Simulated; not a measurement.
# AlN (P6_3mc): V_N, q = +1

How does the lattice of AlN (P6_3mc) respond to V_N at charge +1, and which states lie at the filling edge? The model is a cell of 128 host atoms with 1 N taken out.

Method: plane-wave PAW DFT, PBEsol; relaxation of all atoms of a supercell at fixed charge in a uniform background; PAW set soft_1.

### Step 1. The structure

The cell holds 127 atoms: 64 Al and 63 N. Its edges and angles: a = 14.686 Å, b = 14.686 Å, c = 11.753 Å, α = 125.1°, β = 125.1°, γ = 94.5°. It derives from AlN (space group P6_3mc). Nearest the centre at fractional (0.554, 0.637, 0.750): Al102 at 1.89 Å, Al55 at 1.89 Å, Al117 at 1.89 Å, Al51 at 1.90 Å, N112 at 3.07 Å, N124 at 3.07 Å, N109 at 3.07 Å, N32 at 3.07 Å. The cell carries charge +1.

The host's dielectric constants go in as inputs: (4.50, 4.50, 4.73) for the electrons alone, (8.20, 8.20, 9.74) with the ions, computed on the host (DFPT, PBEsol).

The cell's shortest repeat is 11.8 Å.

### Step 2. Relaxing the atoms, PBEsol

Random displacements of about 0.04 Å break the site symmetry at the start, so that the relaxation can reach a distorted minimum if there is one. Forces are taken at one point at (¼, ¼, ¼). The cell holds 1 electron fewer than the neutral one, with a uniform background that keeps it neutral on the whole.

qp1.relax/input.yaml

```yaml
crystal:
  lattice:
    - [-4.67041106, 2.69646303, 4.9836768]
    - [4.67041106, -2.69646303, 4.9836768]
    - [1.55680365, 2.69646308, -4.9836768]
  atoms:
    - { symbol: Al, position: [0.416184, 0.08285, 0.0] }
    - { symbol: Al, position: [0.416184, 0.58285, 0.5] }
    - { symbol: Al, position: [0.916184, 0.08285, 0.5] }
    - { symbol: Al, position: [0.916184, 0.58285, 0.0] }
    - { symbol: Al, position: [0.33285, 0.166184, 0.5] }
    - { symbol: Al, position: [0.33285, 0.666184, 0.0] }
    - { symbol: Al, position: [0.83285, 0.166184, 0.0] }
    - { symbol: Al, position: [0.83285, 0.666184, 0.5] }
    - { symbol: "N", position: [0.10715, 0.273816, 0.5] }
    - { symbol: "N", position: [0.10715, 0.773816, 0.0] }
    - { symbol: "N", position: [0.60715, 0.273816, 0.0] }
    - { symbol: "N", position: [0.60715, 0.773816, 0.5] }
    - { symbol: "N", position: [0.023816, 0.35715, 0.0] }
    - { symbol: "N", position: [0.023816, 0.85715, 0.5] }
    - { symbol: "N", position: [0.523816, 0.35715, 0.5] }
    - { symbol: "N", position: [0.523816, 0.85715, 0.0] }
  supercell: [2, 2, 2]
  defects: [{ vacancy: 120 }]
total_charge: 1
basis:
  ecutwfc: 420
  xc_grid: 2
hamiltonian:
  xc: pbesol
  pseudopotentials: { kind: paw, paw: { folder: soft_1 }, xc_functional: pbe }
kpoints:
  mp_grid: { grid: [1, 1, 1], shift: [0.25, 0.25, 0.25] }
scf:
  occupations: { method: fixed }
  max_iter: 60
output:
  forces: true
  charged_corrections:
    epsilon: [4.5, 4.5, 4.73]
    static_epsilon: [8.2, 8.2, 9.74]
    defect_position: [0.553575, 0.636908, 0.75]
relax:
  f_tol: 0.015
  max_steps: 60
  random_displacement: { amplitude: 0.04, seed: 6368 }
checkpoint:
  write: "../qp1.relax.run"
  compress: false
  write_wavefunctions: true
  write_every: 100000
```

Started as:

```bash
dft run input.yaml --threads 32 --pin off --max-ram 84787MiB --backend cuda --events-out ev --progress --plain --runs-dir out --max-vram 78GiB
```

Numbers of over 12 decimals in the logs are rounded to 6 here.

The program printed:

```text
[... repeated set-up lines and file paths are left out, and long positions are rounded to six places ...]
Engine: dft, aarch64-unknown-linux-gnu
Pseudopotentials: kind: paw
Pseudopotential: Al, paw, valence charge 3, recommended cutoff 420 eV (normal), soft_1/Al.paw
Pseudopotential: N, paw, valence charge 5, recommended cutoff 420 eV (normal), soft_1/N.paw
Functional definition: PBEsol
  exchange = pbesol_x
  correlation = pbesol_c
[...]
Crystal: 127 atoms, lattice volume = 1338.931 Å³
Basis set: ecut = 420 eV, 26161 PW (Γ), exchange–correlation on 200×200×160 points (8 copies of the dense FFT grid, shifted against one another)
Bands: 380, of which v1, the nominal top of the filled ones, is band 253 counted from 1 (252 counted from 0)
Symmetry: 1 space group operations
k-points: 1
Non-local potential: Al, projectors of the file, l = 0: 2, l = 1: 2, l = 2: 1
Non-local potential: N, projectors of the file, l = 0: 2, l = 1: 2, l = 2: 1
PAW form: soft (Blöchl's): semilocal exchange-correlation on the pseudo side does not see the compensation charge
PAW frozen core: Al, regenerated for the run's functional, and the local potential with it (the file was generated under x = pbe(κ = 0.804, μ = 0.219515), c = pbe(β = 0.066725))
PAW frozen core: N, regenerated for the run's functional, and the local potential with it (the file was generated under x = pbe(κ = 0.804, μ = 0.219515), c = pbe(β = 0.066725))
PAW one-centre angular grid: Al, 110 points (default); XC on 64 Gauss nodes
PAW one-centre angular grid: N, 110 points (default); XC on 64 Gauss nodes
Initial density: superposition of atomic densities (chi_scale 0.1, normalization cell, long waves kept (reshape's long-wave potential 0.18 eV rms))
Initial wavefunctions: pseudopotential atomic-orbital guess
[...]
Functional: x = pbesol(κ = 0.804, μ = 0.123457), c = pbesol(β = 0.046)
SCF iter   1: F=—  HF=-57694.542744 eV  |Δ(HF+E_count)|=         —  Δρ=1.32e-1  dr2=2.88e2  Hψ=1186
preconditioner: auto → Resta (q_TF=auto, 2.320 Å⁻¹)  ε∞=3.6  [insulator: Δε(μ)=3.761 eV  Ē_g=14.132 eV  n_scr=288 (ndim 8)  ℏωp=22.8 eV  f_vac=0.000  ε∞_Penn≈3.6]
SCF iter   2: F=—  HF=-57610.312942 eV  |Δ(HF+E_count)|=    8.42e1  Δρ=4.51e-2  dr2=1.51e1  Hψ=730
[...]
SCF iter   9: F=-57605.835198 eV  HF=-57605.835199 eV  |Δ(HF+E_count)|=   2.95e-6  Δρ=9.73e-6  dr2=1.20e-6  Hψ=890
SCF 1 converged in 9 iterations: F = -57605.835198 eV  dr2 = 1.20e-6
  greatest PAW one-centre occupation: 0.792 electrons in one spin orbital (limit 2), on the N atom at site 93 (counted from 0), in its partial waves of l = 0
relax step   1: F+E_penalty+E_count = -57605.83519792 eV  Δ(F+E_penalty+E_count) = +0.000e0 eV  max|allowed force component| = 1.533e0 eV/Å  Δτ_max = 0.0000 Å  (9 SCF iters, dr2 threshold 5.63e-6 eV, accepted)
[... the SCF cycles and remarks between the steps are left out from here to the last step ...]
relax step   2: F+E_penalty+E_count = -57607.32798622 eV  Δ(F+E_penalty+E_count) = -1.493e0 eV  max|allowed force component| = 8.662e-1 eV/Å  Δτ_max = 0.0688 Å  (5 SCF iters, dr2 threshold 1.00e-4 eV, accepted)
relax step   3: F+E_penalty+E_count = -57607.93761124 eV  Δ(F+E_penalty+E_count) = -6.096e-1 eV  max|allowed force component| = 5.835e-2 eV/Å  Δτ_max = 0.0388 Å  (5 SCF iters, dr2 threshold 4.69e-5 eV, accepted)
relax step   4: F+E_penalty+E_count = -57607.93932017 eV  Δ(F+E_penalty+E_count) = -1.709e-3 eV  max|allowed force component| = 3.234e-2 eV/Å  Δτ_max = 0.0080 Å  (6 SCF iters, accepted)
[...]
SCF iter   1: F=—  HF=-57607.939910 eV  |Δ(HF+E_count)|=         —  Δρ=1.19e-4  dr2=2.60e-4  Hψ=710
[...]
SCF iter   2: F=—  HF=-57607.939842 eV  |Δ(HF+E_count)|=   6.83e-5  Δρ=6.18e-5  dr2=6.51e-5  Hψ=388
SCF iter   3: F=—  HF=-57607.939407 eV  |Δ(HF+E_count)|=   4.35e-4  Δρ=2.30e-5  dr2=6.76e-6  Hψ=465
SCF iter   4: F=—  HF=-57607.939405 eV  |Δ(HF+E_count)|=   1.57e-6  Δρ=5.78e-6  dr2=3.53e-7  Hψ=515
SCF iter   5: F=-57607.939405 eV  HF=-57607.939405 eV  |Δ(HF+E_count)|=   3.66e-8  Δρ=1.33e-6  dr2=2.55e-8  Hψ=890
SCF 5 converged in 5 iterations: F = -57607.939405 eV  dr2 = 2.55e-8
relax step   5: F+E_penalty+E_count = -57607.93940488 eV  Δ(F+E_penalty+E_count) = -8.471e-5 eV  max|allowed force component| = 8.899e-3 eV/Å  Δτ_max = 0.0054 Å  (5 SCF iters, accepted)
[...]
NSCF: frozen V_eff on 1 k-points
the band table was solved once a step of the walk had ended and its energy, with any forces and stress, was formed, with the checks that follow a solve (2315 applications of the Hamiltonian). They found nothing against the state; [...]
SCF converged after 5 iterations
Free energy (F): -57607.939405 eV
Harris-Foulkes:  -57607.939405 eV  (|F-HF|=1.44e-8)
Internal energy: -57607.939405 eV  (E = F + TS)
E sigma→0 (E₀):  -57607.939405 eV
Fermi energy:    7.273847 eV
--- Per-component energies (eV) ---
  E_band       = 876.253480
  E_kinetic    = 9830.309117
  E_local      = -13474.552859  (includes V_loc(G=0)·N_el)
  E_nonlocal   = 2833.241489
  E_hartree    = 4966.211319
  E_xc         = -6199.360268
  E_vxc        = -6724.106697  (∫ρ·V_xc dr)
  E_paw        = -37018.014930  (= ΣΔE_a)
  E_vpaw       = -1521.116370  (= ΣTr[D̂ρ^β])
  E_aug_tail   = 0.052811  (compensation charges beyond the density's cutoff)
  E_ewald      = -18548.821210
  E_core_change = 2.995125  (= ΣΔE_core)
  E_smearing   = -0.000000  (= −TS)
  E_closure    = 0.000000  (closes the sum)
  E_deformation_potential = 17.062512  (in the stress; not in F)
  Σ components = -57607.939405   (vs F -57607.939405, Δ=0.00e0)
--- Forces (eV/Å), atoms counted from 1 ---
  atom   1  Al     0.00446396    -0.00285027     0.00040514
  atom   2  Al     0.00090073    -0.00334092     0.00172943
  [... 4 atoms left out ...]
  [... 121 more lines of this table ...]
  max |Σ_I F_I| component: 4.90e-5 eV/Å
--- Charged-cell corrections in eV (Makov–Payne, q = +1.000 e, ε = [8.200, 8.200, 9.740]) ---
  F (periodic)     = -57607.939405  (uncorrected; the corrections below are reported, never added to it)
  E_corr1          = +0.216357  (monopole, q²α_M/2ε̄L, of the cell on which ε is isotropic)
  F Makov-Payne    = -57607.723048  (F + E_corr1; no measured alignment; for a localised charge, not one spread in a band: unchecked)
  no potential alignment in this run, which stands beside a crystal: run the host's input off dft write-host-input, and read the two finished runs by dft place-levels (neither reads a slab, a wire or a sheet, whose cell leaves a vacuum)
--- Band table (eV) ---
  k-point 0: bands = ["-7.9042", "-7.8778", "-7.5410", "-7.5061", "-7.4656", "-7.4275", "-7.1182", "-7.0920", "-6.8948", "-6.8906", [... rest cut ...]
--- Relaxed structure (5 steps of the walk, 5 accepted, 0 SCFs on fresh bases) ---
  F+E_penalty+E_count = -57607.93940488 eV   max|allowed force component| = 8.899e-3 eV/Å
  atoms:
    - { symbol: Al, position: [0.207596, 0.040669, -0.001438] }
    - { symbol: Al, position: [0.207092, 0.289739, 0.247604] }
    [... 4 atoms left out ...]
  [... 121 more lines of this table ...]
```

Wall time 5.2 s (1 × NVIDIA GB200 with 32 threads of Arm Neoverse V2, shared host); peak memory 1.6 GiB.

The steps of the relaxation:

| step | energy less that of the first step (eV) | largest force component (eV/Å) |
| --- | --- | --- |
| 1 | 0.0000 | 1.5330 |
| 2 | -1.4928 | 0.8662 |
| 3 | -2.1024 | 0.0583 |
| 4 | -2.1041 | 0.0323 |
| 5 | -2.1042 | 0.0089 |

The atoms that moved most (Å, from the sites as typed, ahead of the random displacement, the mean shift of all atoms taken out):

```csv
atom,dx,dy,dz,length
Al51,0.001,0.000,-0.085,0.085
Al117,-0.037,0.021,0.005,0.043
Al102,0.036,0.020,0.008,0.042
Al55,0.001,-0.041,0.008,0.042
N126,0.010,-0.006,-0.017,0.020
N94,0.000,0.000,0.017,0.017
N124,0.000,0.011,-0.013,0.017
N112,-0.009,-0.005,-0.013,0.017
```

The largest force component ends at 0.0089 eV/Å, within the tolerance of 0.015 eV/Å. The energy fell by 2.10 eV, counted from the randomly displaced start.

Neighbours of the ideal centre at the end:

```
 atom  distance (Å)
Al102         1.929
Al117         1.934
 Al55         1.938
 Al51         1.987
 N112         3.054
 N126         3.054
 N109         3.057
  N94         3.058
 N124         3.059
  N32         3.063
Al114         3.092
 N108         3.098
 N106         3.101
 N107         3.101
  N59         3.107
  N90         3.107
```

### Step 3. A series in cutoff

qp1.e250/input.yaml

```yaml
crystal:
  checkpoint: "../qp1.relax.run"
  host: checkpoint
total_charge: 1
basis:
  ecutwfc: 250
  xc_grid: 2
hamiltonian:
  xc: pbesol
  pseudopotentials: { kind: paw, paw: { folder: soft_1 }, xc_functional: pbe }
kpoints:
  mp_grid: { grid: [1, 1, 1], shift: [0.25, 0.25, 0.25] }
scf:
  occupations: { method: fixed }
  max_iter: 60
output:
  forces: true
  charged_corrections:
    epsilon: [4.5, 4.5, 4.73]
    static_epsilon: [8.2, 8.2, 9.74]
    defect_position: [0.553575, 0.636908, 0.75]
  eigenvalues: true
checkpoint:
  write: "../qp1.e250.run"
  compress: false
  write_wavefunctions: false
  write_every: 100000
```

Single points on the same structure, on 1 × NVIDIA GB200 with 32 threads of Arm Neoverse V2, shared host:

```csv
setting,threads,energy less the last (eV),largest force (eV/Å),SCF cycles,time,peak memory (GiB)
ecutwfc 250,32,55.5971,0.167,10,1.7 s,1.4
ecutwfc 300,32,13.1879,0.022,10,2.1 s,1.3
ecutwfc 350,32,2.8702,0.010,10,1.6 s,1.4
ecutwfc 420,32,0.1929,0.009,10,1.7 s,1.4
ecutwfc 500,32,0.0453,0.009,10,2.2 s,1.5
ecutwfc 600,32,0.0158,0.009,10,2 s,1.5
ecutwfc 750,32,0.0000,0.009,10,2.2 s,1.7
```

### Step 4. What came out

| Property | Result |
| --- | --- |
| charge | +1 |
| total moment | none, the run has no spin polarisation |
| energy gained in the first finished relaxation of this state as set up | 2.10 eV, from the randomly displaced start |
| largest displacement from the ideal sites | 0.08 Å |
| atoms nearest to the centre | Al 1.93, Al 1.93, Al 1.94, Al 1.99, N 3.05, N 3.05, N 3.06, N 3.06, N 3.06, N 3.06, Al 3.09, N 3.10, N 3.10, N 3.10 Å |

**Reading.** At charge +1 the cell relaxes by 2.10 eV from its start (a figure that depends in part on that start) in its first finished relaxation; after the last one (PBEsol) atoms stand up to 0.08 Å from the ideal sites. The energy fell by 2.104 eV from the randomly displaced start; against the sites as typed, Al51 ends farthest off, by 0.08 Å, once the mean shift is taken out. The character of the states at the filling edge was not obtained, because no run with that analysis finished for this charge. Limits: one k-point off the zone centre stands for the whole zone; PBEsol makes the gap too small and tends to spread out bound carriers.

[Logs are printed without paths, hosts, clocks, repeated set-up lines and the standing remarks that a program may print on its own settings, such as how far it seeks lower states.]

[Hosts, paths, dates, database ids (printed as entryN), source tags and the programs' standing remarks are cut or masked in the printed files.]

[A defect's name tells the site on which it was built; relaxed atoms can leave that site.]

[For some hosts the program warned that the k-mesh of the response run may be too coarse for force constants and the static dielectric constant; such warnings are not shown here.]
